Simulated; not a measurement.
Computed results, one entry a study.

```
A test for a periodic distortion in a T-TaSe2 monolayer in a cell of 4 units
1.0
     6.87400    0.00000    0.00000
    -3.43700    5.95306    0.00000
     0.00000    0.00000   18.20167
Se Ta
8 4
Direct
  0.16647 0.33517 0.59010
  0.66648 0.83516 0.59010
  0.66647 0.33516 0.59010
  0.16647 0.83518 0.59010
  0.49981 0.50184 0.40852
  0.99980 0.00183 0.40851
  0.49980 0.00184 0.40851
  0.99982 0.50184 0.40851
  0.33314 0.66851 0.49931
  0.83314 0.16850 0.49931
  0.83314 0.66850 0.49931
  0.33314 0.16851 0.49931
# method: DFT, PBEsol, plane-wave PAW, default files, scalar-relativistic
# program: unnamed code
# settings of one run: cutoff 420 eV, 12×12×1 k-mesh, Fermi-Dirac occupations, smearing width 0.02 eV, photon energies (21.2, 100, 600, 1486.7, 9251.7) eV, gaussian fwhm 0.15 eV, lorentzian fwhm at zero 0.2 eV, lorentzian slope 0.08 eV per eV, sample temperature 20 K, light unpolarised, analyser angle 90 deg from the beam (unpolarised) or the polarisation (linear), emission gaussian fwhm 0.2 eV, DOS method Gaussian, spectral half width 0.1 eV, supercell matrix ([2, 0, 0], [0, 2, 0], [0, 0, 1]), primitive lattice ([3.437, 0.0, 0.0], [-1.7185, 2.976529, 0.0], [0.0, 0.0, 18.201667]) Å, paw
# cost: 2 runs, 15 min in all on 8 threads of Arm Neoverse V1, shared host (the runs of this entry)
# notes: The program’s warnings: gradients without spin orbit, structure left as typed and xc potential rough in thin density. Spin–orbit coupling is left out, which matters for the heavy atoms here.
# least gap of the main run, on its meshes and path: under 0.05 eV or none
# weight of the stored levels near the edges (6 eV each way at most) held by levels of under half a state: 2 %, in 0.5 levels a point
# work function, upper face: 4.69 eV
# strongest listed peak within 13 eV of the zero, at 1486.7 eV: 3.4 eV binding, mostly Se 4p
# strongest listed peak within 13 eV of the zero, at 21.2 eV: 3.3 eV binding, mostly Se 4p
# Ta 5d centre of the filled part: -3.93 eV (4.0 states an atom)
```

[Logs are printed without paths, hosts, clocks, repeated set-up lines and the standing remarks that a program may print on its own settings, such as how far it seeks lower states.]

[Hosts, paths, dates, database ids (printed as entryN), source tags and the programs' standing remarks are cut or masked in the printed files.]

[Maps of the electrostatic potential energy from the program leave out the sawtooth potential of an applied field or a dipole correction, so their vacuum need not be flat; work functions include it.]
